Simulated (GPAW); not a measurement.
# Bands by layer and vacuum level of monolayer T-TiS2

Wanted: the bands by layer, the work function or ionisation potential, and valence spectra of monolayer T-TiS2.

Program: GPAW 26.7.0. Level of theory: DFT, PBEsol, PAW datasets of GPAW, plane waves, scalar-relativistic. Results are calculated unless marked as measured.

Report form: the programs' logs are mostly left out.

## 1. The structure

The cell holds 3 atoms: 2 S and 1 Ti. Its edges and angles: a = 3.412 Å, b = 3.412 Å, c = 17.848 Å, α = 90.0°, β = 90.0°, γ = 120.0°. It derives from TiS2. How the cell was made: sheets cut from a layered crystal; 1 sheet. Regions: L1, 1 atom (1 S); L2, 1 atom (1 Ti); L3, 1 atom (1 S). Vacuum lies along c.

Structure file:

```cif
data_structure
_symmetry_space_group_name_H-M 'P 1'
_symmetry_Int_Tables_number 1
_cell_length_a 3.4120
_cell_length_b 3.4120
_cell_length_c 17.8475
_cell_angle_alpha 90.000
_cell_angle_beta 90.000
_cell_angle_gamma 120.000
_cell_volume 179.94
loop_
_atom_site_label
_atom_site_type_symbol
_atom_site_fract_x
_atom_site_fract_y
_atom_site_fract_z
_atom_site_occupancy
S1 S 0.33333 0.66667 0.57977 1
Ti2 Ti 0.00000 0.00000 0.50000 1
S3 S 0.66667 0.33333 0.42023 1
```

## 2. Relaxation

Levels and vacuum steps follow bond lengths, so the atoms are relaxed first.

run.py

```python
import json
import numpy as np
from ase import Atoms
from ase.parallel import paropen
from gpaw import GPAW, PW, FermiDirac, Mixer, MixerDif, setup_paths
from ase.constraints import FixAtoms
from ase.optimize import BFGS

setup_paths.insert(0, '.')
atoms = Atoms(['S', 'Ti', 'S'],
              cell=[[3.412, 0.0, 0.0], [-1.706, 2.954879, 0.0], [0.0, 0.0, 17.8475]],
              scaled_positions=[[0.333333, 0.666667, 0.579773], [0.0, 0.0, 0.5], [0.666667, 0.333333, 0.420227]],
              pbc=(True, True, True))
params = dict(mode=PW(420),
              xc='PBEsol',
              kpts={'size': (6, 6, 1), 'gamma': True},
              occupations=FermiDirac(0.02),
              nbands=-8,
              maxiter=200,
              txt='gs.txt',
              mixer=Mixer(0.05, 8, 80))
atoms.calc = calc = GPAW(**params)
opt = BFGS(atoms, trajectory='relax.traj', logfile='relax.log')
done = opt.run(fmax=0.03, steps=45)
atoms.get_potential_energy()
ef = calc.get_fermi_level()
nk, ns = len(calc.get_ibz_k_points()), calc.get_number_of_spins()
out = dict(free=atoms.get_potential_energy(force_consistent=True), ef=ef, nel=calc.get_number_of_electrons(), cell=atoms.cell[:], frac=atoms.get_scaled_positions(wrap=False),
           eig=[[calc.get_eigenvalues(k, s) for k in range(nk)] for s in range(ns)], forces=atoms.get_forces(apply_constraint=False), done=bool(done))
out['v'] = calc.get_electrostatic_potential().mean(axis=(0, 1))
with paropen('out.json', 'w') as f:
    json.dump(out, f, default=lambda a: a.tolist())
```

Command:

```sh
gpaw-setup -f PBEsol S > setup.log
gpaw-setup -f PBEsol Ti > setup.log
OMP_NUM_THREADS=1 mpirun -n 4 gpaw python run.py > run.log
```

It took 18 s on 4 MPI ranks of Intel Xeon 6975P-C (Granite Rapids), shared host; 70 s of CPU time.

Relaxation path:

| step | energy less that of the first step (eV) | largest force (eV/Å) |
| --- | --- | --- |
| 1 | 0.0000 | 0.2387 |
| 2 | -0.0015 | 0.2042 |
| 3 | -0.0056 | 0.0240 |

The atoms that moved most (Å):

| atom | dx | dy | dz | length |
| --- | --- | --- | --- | --- |
| S1 | 0.000 | 0.000 | -0.024 | 0.024 |
| S3 | 0.000 | 0.000 | 0.024 | 0.024 |

The relaxed structure:

```cif
data_structure
_symmetry_space_group_name_H-M 'P 1'
_symmetry_Int_Tables_number 1
_cell_length_a 3.4120
_cell_length_b 3.4120
_cell_length_c 17.8475
_cell_angle_alpha 90.000
_cell_angle_beta 90.000
_cell_angle_gamma 120.000
_cell_volume 179.94
loop_
_atom_site_label
_atom_site_type_symbol
_atom_site_fract_x
_atom_site_fract_y
_atom_site_fract_z
_atom_site_occupancy
S1 S 0.33333 0.66667 0.57845 1
Ti2 Ti 0.00000 0.00000 0.50000 1
S3 S 0.66667 0.33333 0.42155 1
```

Numbers from this step:

```yaml
free_energy: -19.76 eV
fermi_energy: -2.075 eV
```

The relaxation ends 1.9 meV an atom lower, with a reported largest force of 0.024 eV/Å.

## 3. Bands by layer

The main run: bands along the zone's path, the DOS and the planar potential.

run.py

```python
import json
import numpy as np
from ase import Atoms
from ase.parallel import paropen
from gpaw import GPAW, PW, FermiDirac, Mixer, MixerDif, setup_paths

setup_paths.insert(0, '.')
atoms = Atoms(['S', 'Ti', 'S'],
              cell=[[3.412, 0.0, 0.0], [-1.706, 2.954879, 0.0], [0.0, 0.0, 17.8475]],
              scaled_positions=[[0.333334, 0.666668, 0.578452], [0.0, 0.0, 0.5], [0.666666, 0.333332, 0.421548]],
              pbc=(True, True, True))
params = dict(mode=PW(420),
              xc='PBEsol',
              kpts={'size': (12, 12, 1), 'gamma': True},
              occupations=FermiDirac(0.02),
              nbands=-8,
              maxiter=200,
              txt='gs.txt',
              mixer=Mixer(0.05, 8, 80))
atoms.calc = calc = GPAW(**params)
atoms.get_potential_energy()
ef = calc.get_fermi_level()
nk, ns = len(calc.get_ibz_k_points()), calc.get_number_of_spins()
out = dict(free=atoms.get_potential_energy(force_consistent=True), ef=ef, nel=calc.get_number_of_electrons(), cell=atoms.cell[:], frac=atoms.get_scaled_positions(wrap=False),
           eig=[[calc.get_eigenvalues(k, s) for k in range(nk)] for s in range(ns)], forces=atoms.get_forces(apply_constraint=False))
out['v'] = calc.get_electrostatic_potential().mean(axis=(0, 1))
out['site_potential'] = calc.get_atomic_electrostatic_potentials()
dos = calc.dos(shift_fermi_level=False)
e = ef + np.arange(-30, 12, 0.05)
out['e'], out['dos'] = e - ef, dos.raw_dos(e, width=0.12)
kpts = [[0.333333, 0.333333, 0.0], [0.316667, 0.316667, 0.0], [0.3, 0.3, 0.0], [0.283333, 0.283333, 0.0], ..., [0.35, 0.3, 0.0]]  # list cut here
bands = calc.fixed_density(kpts=kpts, symmetry='off', txt='bands.txt', convergence={'bands': -2})
out['band_e'] = [[bands.get_eigenvalues(k, s) for k in range(len(kpts))] for s in range(ns)]
bands.write('bands.gpw', mode='all')
with paropen('out.json', 'w') as f:
    json.dump(out, f, default=lambda a: a.tolist())
```

Wall time 24 s (4 MPI ranks); 93 s of CPU time.

This step gave:

```yaml
free_energy: -19.79 eV
fermi_energy: -2.074 eV
gap_on_the_k_mesh: 0.05378 eV
ionisation_potential_upper_face: 5.792 eV
upper_vacuum_level_less_the_lowest_empty_level_kohn_sham_affinity: 5.738 eV
ionisation_potential_lower_face: 5.792 eV
```

A(k,E), total over k along the path and E. Zero: valence-band maximum.

Ten even steps from '0' (0.0 eV⁻¹) to '9' (5.3 eV⁻¹), each cell a mean:
```
533111465310001233220000013335
000122000000000000000000000000
000001110000000000111111110000
566664433210001346554444456655
433333333443234320000000000234
000001222346565333200000023100
000000000002630000123233200000
000000000034034100000000000000
000001334660004576300000000000
000132023213331201366333200000
013200213000000020000233454210
964335320000000023221111113479
123663132356665322324566556321
013102302210001320131000000210
631135574000000025533233332246
555541001333233310032000000245
000000000000000000001310123200
000000000000000000000012210000
000000000000000000000000000000
000000000000000000000000000000
000000000000000000000000000000
000000000000000000000000000000
```
Columns: k along the path (Å⁻¹) from 0 to 2.90; rows upwards: E (eV) from -7.68 to 3.26.

A(k,E), top over k along the path and E. Zero: valence-band maximum.

Values in eV⁻¹, 12 rows by 16 columns, each cell a mean:
```
0.32 0.24 0.26 0.38 0.44 0.21 0.03 0.09 0.28 0.27 0.11 0.02 0.02 0.11 0.26 0.30
0.21 0.17 0.11 0.17 0.19 0.05 0.02 0.02 0.14 0.22 0.21 0.09 0.05 0.08 0.15 0.20
0.11 0.17 0.31 0.34 0.37 0.53 0.29 0.45 0.35 0.17 0.06 0.03 0.02 0.06 0.17 0.10
0.01 0.01 0.01 0.02 0.03 0.11 0.72 0.38 0.12 0.18 0.20 0.20 0.23 0.16 0.02 0.01
0.01 0.01 0.09 0.38 0.44 0.77 0.18 0.59 0.68 0.57 0.17 0.05 0.04 0.02 0.01 0.01
0.08 0.32 0.31 0.25 0.45 0.13 0.22 0.13 0.22 0.14 0.54 0.59 0.66 0.56 0.32 0.07
0.93 0.74 0.82 0.45 0.30 0.26 0.40 0.33 0.28 0.43 0.29 0.53 0.58 0.58 0.75 1.00
0.27 0.30 0.26 0.63 0.34 0.17 0.03 0.10 0.23 0.40 0.54 0.19 0.10 0.09 0.24 0.28
0.70 0.57 0.46 0.14 0.24 0.28 0.28 0.28 0.26 0.16 0.29 0.33 0.35 0.36 0.50 0.71
0.01 0.01 0.01 0.01 0.01 0.01 0.01 0.01 0.01 0.01 0.01 0.16 0.25 0.29 0.09 0.01
0.00 0.00 0.00 0.00 0.00 0.00 0.00 0.00 0.00 0.00 0.00 0.01 0.01 0.01 0.00 0.00
0.00 0.00 0.00 0.00 0.00 0.00 0.00 0.00 0.00 0.00 0.00 0.00 0.00 0.00 0.00 0.00
```
Columns: k along the path (Å⁻¹) from 0 to 2.90; rows upwards: E (eV) from -7.68 to 3.26.

A(k,E), middle over k along the path and E. Zero: valence-band maximum.

Ten even steps from '_' (0.00 eV⁻¹) to '@' (2.54 eV⁻¹), each cell a mean:
```
++--::..____--==--::..________..::::::..____________::::::++
______......________________________________________________
________........____________________....::::::::::::..______
##%%%%%%##++==----::..________::--**++******##%%%%%%@@@@####
++++==--------::------::..::----::____________________--==++
__________::::::----==**##**==--::::..____________::--..____
______________________..::..________..::::::--::::__________
____________________....__....______________________________
____________..__..::::______..::::::..______________________
________..____....____......________..::::..________________
____..______..__..________________________........::....____
==--::....::....________________........____________..::==++
____..----..__....::--++++++==::::......::--==--------..____
____..____....__..::..______..::..____..______________..____
::..____..----++--______________..==--................__..::
::::::::::______..::::::::::::::..____....______________::::
__________________________________________..______......____
______________________________________________..____________
____________________________________________________________
____________________________________________________________
____________________________________________________________
____________________________________________________________
```
Columns: k along the path (Å⁻¹) from 0 to 2.90; rows upwards: E (eV) from -7.68 to 3.26.

Peaks of A(k,E) at the labelled points: for each region the eleven nearest the zero at most, each over 6 % of that point's highest, and the highest may be left out; weight and spread sum the levels within three half widths or 0.3 eV, so near peaks share levels. Peaks of the spectral function, the first 40 of 63 rows:

| point | weight on | E (eV) | A (1/eV) | weight near the peak | rms spread of levels (eV) |
| --- | --- | --- | --- | --- | --- |
| K | total | -4.26 | 13.04 | 3 | 0.07 |
| K | total | -4.1 | 7.584 | 3 | 0.07 |
| K | total | -2.66 | 6.823 | 3 | 0.125 |
| K | total | -2.4 | 12.93 | 3 | 0.125 |
| K | total | 1.04 | 6.358 | 1 | 0 |
| K | total | 1.6 | 12.49 | 2 | 0 |
| K | total | 3.26 | 12.64 | 2 | 0 |
| K | top | -4.26 | 3.589 | 0.865 | 0.071 |
| K | top | -4.1 | 2.364 | 0.865 | 0.071 |
| K | top | -2.66 | 2.571 | 0.954 | 0.13 |
| K | top | -2.4 | 3.71 | 0.954 | 0.13 |
| K | top | 1.04 | 0.379 | 0.058 | 0 |
| K | top | 1.6 | 1.563 | 0.251 | 0 |
| K | top | 3.26 | 2.614 | 0.414 | 0 |
| K | middle | -4.26 | 2.894 | 0.579 | 0.061 |
| K | middle | -4.12 | 1.096 | 0.579 | 0.061 |
| K | middle | -2.4 | 3.886 | 0.66 | 0.07 |
| K | middle | 1.04 | 4.127 | 0.65 | 0 |
| K | middle | 1.6 | 7.764 | 1.243 | 0 |
| K | middle | 3.26 | 5.433 | 0.859 | 0 |
| Γ | total | -4.64 | 6.379 | 1 | 0 |
| Γ | total | -2.86 | 12.75 | 2 | 0 |
| Γ | total | -1.38 | 6.333 | 1 | 0 |
| Γ | total | 0 | 12.95 | 2 | 0 |
| Γ | total | 0.4 | 12.89 | 2 | 0 |
| Γ | total | 1.1 | 6.429 | 1 | 0 |
| Γ | top | -4.64 | 1.683 | 0.264 | 0 |
| Γ | top | -2.86 | 2.412 | 0.378 | 0 |
| Γ | top | -1.38 | 1.826 | 0.289 | 0 |
| Γ | top | 0 | 4.624 | 0.724 | 0 |
| Γ | top | 0.4 | 0.893 | 0.128 | 0 |
| Γ | top | 1.1 | 1.435 | 0.224 | 0 |
| Γ | middle | -4.64 | 2.486 | 0.39 | 0 |
| Γ | middle | -2.86 | 5.053 | 0.793 | 0 |
| Γ | middle | -1.38 | 1.28 | 0.201 | 0 |
| Γ | middle | 0 | 1.02 | 0.139 | 0 |
| Γ | middle | 0.4 | 8.299 | 1.308 | 0 |
| Γ | middle | 1.1 | 1.722 | 0.265 | 0 |
| M | total | -5.3 | 6.322 | 1 | 0 |
| M | total | -4.1 | 6.346 | 1 | 0 |

From the valence-band maximum. The planar mean, electrostatic potential by z:

| z (Å) | planar mean, electrostatic potential (eV) |
| --- | --- |
| 0 | 5.79 |
| 1 | 5.79 |
| 2 | 5.79 |
| 3 | 5.79 |
| 4 | 5.79 |
| 5 | 5.78 |
| 6 | 5.44 |
| 7 | -2.36 |
| 8 | -7.18 |
| 9 | -14.0 |
| 10 | -10.2 |
| 11 | 0.609 |
| 12 | 5.58 |
| 13 | 5.78 |
| 14 | 5.79 |
| 15 | 5.79 |
| 16 | 5.79 |
| 17 | 5.79 |

The DOS has structure finer than the step of the table below, so its rows give means over 0.5 eV, whole bins alone (the curve runs from -14.8 to 5.27 eV). Peaks (eV: height): -11.93: 7.08, -4.13: 5.93, -2.83: 8.36, -1.83: 4.33, 1.47: 7.13, 2.97: 4.19, 3.47: 3.98.

The DOS by E, zero at the valence-band maximum; means over each step:

E (eV), DOS (states/eV/cell) and a bar:
```
    -14.5       0.00 
    -14.0       0.00 
    -13.5       0.44 ##
    -13.0       0.74 ####
    -12.5       1.47 ########
    -12.0       5.13 ############################
    -11.5       0.21 #
    -11.0       0.00 
    -10.5       0.00 
    -10.0       0.00 
     -9.5       0.00 
     -9.0       0.00 
     -8.5       0.00 
     -8.0       0.00 
     -7.5       0.00 
     -7.0       0.00 
     -6.5       0.00 
     -6.0       0.00 
     -5.5       0.13 #
     -5.0       1.02 ######
     -4.5       2.18 ############
     -4.0       3.90 #####################
     -3.5       1.47 ########
     -3.0       4.68 #########################
     -2.5       3.46 ###################
     -2.0       2.42 #############
     -1.5       2.50 ##############
     -1.0       1.84 ##########
     -0.5       0.33 ##
      0.0       0.55 ###
      0.5       2.42 #############
      1.0       1.90 ##########
      1.5       5.52 ##############################
      2.0       1.67 #########
      2.5       0.11 #
      3.0       2.87 ################
      3.5       3.37 ##################
      4.0       1.64 #########
      4.5       0.01 
      5.0       0.03
```

Electrostatic potential energy averaged over the atom's compensation charge by atom:

| atom | electrostatic potential energy averaged over the atom's compensation charge (eV) |
| --- | --- |
| S1 | -189 |
| Ti2 | -83 |
| S3 | -189 |

States with weight above 0.08 nearest the zero at K of the zone, within the window kept, -5.3 to 3.3 eV (levels that the program groups as degenerate share a row):

| E (eV) | weight, total | weight, top | weight, middle |
| --- | --- | --- | --- |
| -4.25 | 2.00 | 0.55 | 0.45 |
| -4.11 | 1.00 | 0.32 | 0.13 |
| -2.66 | 1.00 | 0.38 | 0.05 |
| -2.40 | 2.00 | 0.57 | 0.61 |
| 1.04 | 1.00 | 0.06 | 0.65 |
| 1.61 | 2.00 | 0.25 | 1.24 |
| 3.26 | 2.00 | 0.41 | 0.86 |

States with weight above 0.08 nearest the zero at Γ of the zone, within the window kept, -5.3 to 3.3 eV (levels that the program groups as degenerate share a row):

| E (eV) | weight, total | weight, top | weight, middle |
| --- | --- | --- | --- |
| -4.64 | 1.00 | 0.26 | 0.39 |
| -2.86 | 2.00 | 0.38 | 0.79 |
| -1.39 | 1.00 | 0.29 | 0.20 |
| 0.00 | 2.00 | 0.72 | 0.14 |
| 0.40 | 2.00 | 0.13 | 1.31 |
| 1.10 | 1.00 | 0.22 | 0.27 |

States with weight above 0.08 nearest the zero at M of the zone, within the window kept, -5.3 to 3.3 eV (levels that the program groups as degenerate share a row):

| E (eV) | weight, total | weight, top | weight, middle |
| --- | --- | --- | --- |
| -5.31 | 1.00 | 0.28 | 0.22 |
| -4.11 | 1.00 | 0.34 | 0.14 |
| -2.86 | 1.00 | 0.27 | 0.33 |
| -2.78 | 1.00 | 0.25 | 0.24 |
| -1.93 | 1.00 | 0.31 | 0.23 |
| -1.45 | 1.00 | 0.33 | 0.13 |
| 0.05 | 1.00 | 0.20 | 0.37 |
| 1.45 | 1.00 | 0.01 | 0.89 |
| 1.82 | 1.00 | 0.04 | 0.75 |

The largest force component on a free atom is 0.010 eV/Å, so the atoms are at rest for these settings too.

## 4. Other settings: mixer = [0.2, 10, 100]

This step: DFT, PBEsol, PAW datasets of GPAW, plane waves, scalar-relativistic; changed: mixer = [0.2, 10, 100] (GPAW 26.7.0).

Some settings are changed to see whether the read-outs move.

Edit run.py of step 3 so:

```diff
@@ -18,3 +18,3 @@
               txt='gs.txt',
-              mixer=Mixer(0.05, 8, 80))
+              mixer=Mixer(0.2, 10, 100))
 atoms.calc = calc = GPAW(**params)
@@ -26,3 +26,2 @@
 out['v'] = calc.get_electrostatic_potential().mean(axis=(0, 1))
-out['site_potential'] = calc.get_atomic_electrostatic_potentials()
 dos = calc.dos(shift_fermi_level=False)
@@ -30,6 +29,2 @@
 out['e'], out['dos'] = e - ef, dos.raw_dos(e, width=0.12)
-kpts = [[0.333333, 0.333333, 0.0], [0.316667, 0.316667, 0.0], [0.3, 0.3, 0.0], [0.283333, 0.283333, 0.0], ..., [0.35, 0.3, 0.0]]  # list cut here
-bands = calc.fixed_density(kpts=kpts, symmetry='off', txt='bands.txt', convergence={'bands': -2})
-out['band_e'] = [[bands.get_eigenvalues(k, s) for k in range(len(kpts))] for s in range(ns)]
-bands.write('bands.gpw', mode='all')
 with paropen('out.json', 'w') as f:
```

Wall time 12 s (4 MPI ranks).

Numbers from this step:

| Quantity | Value |
| --- | --- |
| gap on the k-mesh | 0.05342 eV |

The DOS has structure finer than the step of the table below, so its rows give means over 1 eV, whole bins alone (the curve runs from -14.8 to 5.27 eV). Peaks (eV: height): -11.9: 7.08, -4.1: 5.93, -2.8: 8.36, -1.8: 4.33, 1.5: 7.14, 3.0: 4.19, 3.5: 3.98.

DOS against E, zero at the valence-band maximum; means over each step:

| E (eV) | DOS (states/eV/cell) |
| --- | --- |
| -14 | 0.0630 |
| -13 | 0.774 |
| -12 | 3.16 |
| -11 | 3.5e-5 |
| -10 | 0 |
| -9 | 0 |
| -8 | 0 |
| -7 | 0 |
| -6 | 0.00147 |
| -5 | 1.00 |
| -4 | 2.96 |
| -3 | 3.83 |
| -2 | 2.46 |
| -1 | 1.66 |
| 0 | 0.870 |
| 1 | 2.82 |
| 2 | 2.41 |
| 3 | 2.35 |
| 4 | 1.65 |

Side by side:

| quantity | this run | base run | difference |
| --- | --- | --- | --- |
| ionisation potential, upper face (eV) | 5.7917 | 5.7918 | -1.0e-4 |
| upper vacuum level less the lowest empty level (Kohn–Sham affinity) (eV) | 5.7383 | 5.738 | 3.0e-4 |
| gap on the k-mesh (eV) | 0.053420 | 0.053781 | -3.6e-4 |

The ionisation potential, upper vacuum level less the lowest empty level (Kohn–Sham affinity) and gap on the k-mesh move by 0.00 eV at most against the base run, and the converged energy is the same to the last digits.

## 5. Outcome

* ionisation potential: 5.79 eV
* electron affinity (Kohn–Sham): 5.74 eV

The valence top of monolayer T-TiS2 lies 5.79 eV below the vacuum and the lowest empty level 5.74 eV. The gap on the path is indirect, from Γ to M. The run has no spin polarisation and ends without a clear gap; magnetic or distorted states weren't searched for. The k-mesh is coarse for a metal, so the DOS at the Fermi level and fine peaks carry mesh artefacts. The in-plane lattice is the parent's, not this functional's own. Small or evenly spaced maxima in the DOS and spectra can be ripples of the k-mesh. The affinity uses the Kohn–Sham gap, which is too small, so the true affinity is lower and the true ionisation potential usually higher.

[Logs are printed without paths, hosts, clocks, repeated set-up lines and the standing remarks that a program may print on its own settings, such as how far it seeks lower states.]

[Hosts, paths, dates, database ids (printed as entryN), source tags and the programs' standing remarks are cut or masked in the printed files.]

[Maps of the electrostatic potential energy from the unnamed code leave out the sawtooth potential of an applied field or a dipole correction, so their vacuum need not be flat; work functions include it.]
